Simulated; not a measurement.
## Si2Ni (Fm-3m): optical mode 3 T2g to Eg pair part against strain, fitted and tested on a withheld row

System: Si2Ni (Fm-3m), 2 Si and 1 Ni in the cell. From the study “Si2Ni (Fm-3m): modes against biaxial strain in the (111) plane”.

Method: DFT PBEsol, scalar-relativistic, plane waves, PAW; PAW set soft_1. Settings shared by all rows: cutoff 420 eV. These are harmonic frequencies at zero temperature: anharmonic shifts, linewidths and thermal expansion are left out. The runs are without spin polarisation, although Ni often carries a moment. The PAW files were made for PBE; the program adapts parts of them to the functional of the run, but their partial waves stay those of PBE, an approximation that was not tested in this session. Only the zone centre was solved, so an instability at another wavevector cannot show here.

Optical modes are counted from below at rest and tracked from member to member by their patterns, and modes that stay within 0.3 cm⁻¹ of each other stand once; the edges not held and the atoms are relaxed in each cell; all runs use 16×16×16 k points and Methfessel-Paxton smearing of 0.2 eV.

The table, with one value held back:

| strain (%) | optical mode 3 T2g to Eg pair part (cm⁻¹) |
| --- | --- |
| -4 | 377.26 |
| -3 | 365.06 |
| -2 | 353.71 |
| -1 | 342.71 |
| 0 | 329.07 |
| 1 | 316.77 |
| 2 | ? |
| 3 | 294.95 |
| 4 | 280.07 |

What optical mode 3 T2g to Eg pair part should the row at strain = 2 % hold? Fit a suitable law to the other rows.

**Law.** A mode that keeps its pattern shifts smoothly with strain, linearly at first; a cubic holds the slope and its change. In symbols, ω = c0 + c1 x + c2 x² + c3 x³, x in %, with optical mode 3 T2g to Eg pair part in cm⁻¹.

**Fit.** Least squares on 8 rows gives c0 = 329.792, c1 = -11.8883, c2 = -0.046401 and c3 = -0.010824.

| strain (%) | computed | fit | computed − fit |
| --- | --- | --- | --- |
| -4 | 377.26 | 377.296 | -0.036 |
| -3 | 365.06 | 365.332 | -0.272 |
| -2 | 353.71 | 353.470 | 0.240 |
| -1 | 342.71 | 341.645 | 1.065 |
| 0 | 329.07 | 329.792 | -0.722 |
| 1 | 316.77 | 317.846 | -1.076 |
| 3 | 294.95 | 293.417 | 1.533 |
| 4 | 280.07 | 280.804 | -0.734 |

At zero strain the mode shifts by -11.9 cm⁻¹, or -3.6 %, for each percent of strain.

**Prediction.** At strain = 2 % the law predicts 305.743 cm⁻¹. The computed value is 307.16 cm⁻¹, 1.417 above the prediction (0.5 % of it). The row lies between fitted rows, so this is an interpolation. The miss is 1.7 times the rms residual of the fit, 0.854.

Wall times in the study that this comes from, which may hold more runs than are used here (PBEsol, Si2Ni, 3 atoms, cutoff 420 eV), all on 4 threads of Intel Xeon at 2.50GHz (Skylake/Cascade Lake), shared host:

| run | k-mesh | runs | wall time |
| --- | --- | --- | --- |
| cell relaxation | 14×14×14 | 1 | 40 s |
| cell relaxation | 16×16×16 | 9 | 47 to 64 s each |
| DFPT phonons | 16×16×16 | 9 | 1.7 to 2.9 min each |

[Hosts, paths, dates, database ids (printed as entryN), source tags and the programs' standing remarks are cut or masked in the printed files.]
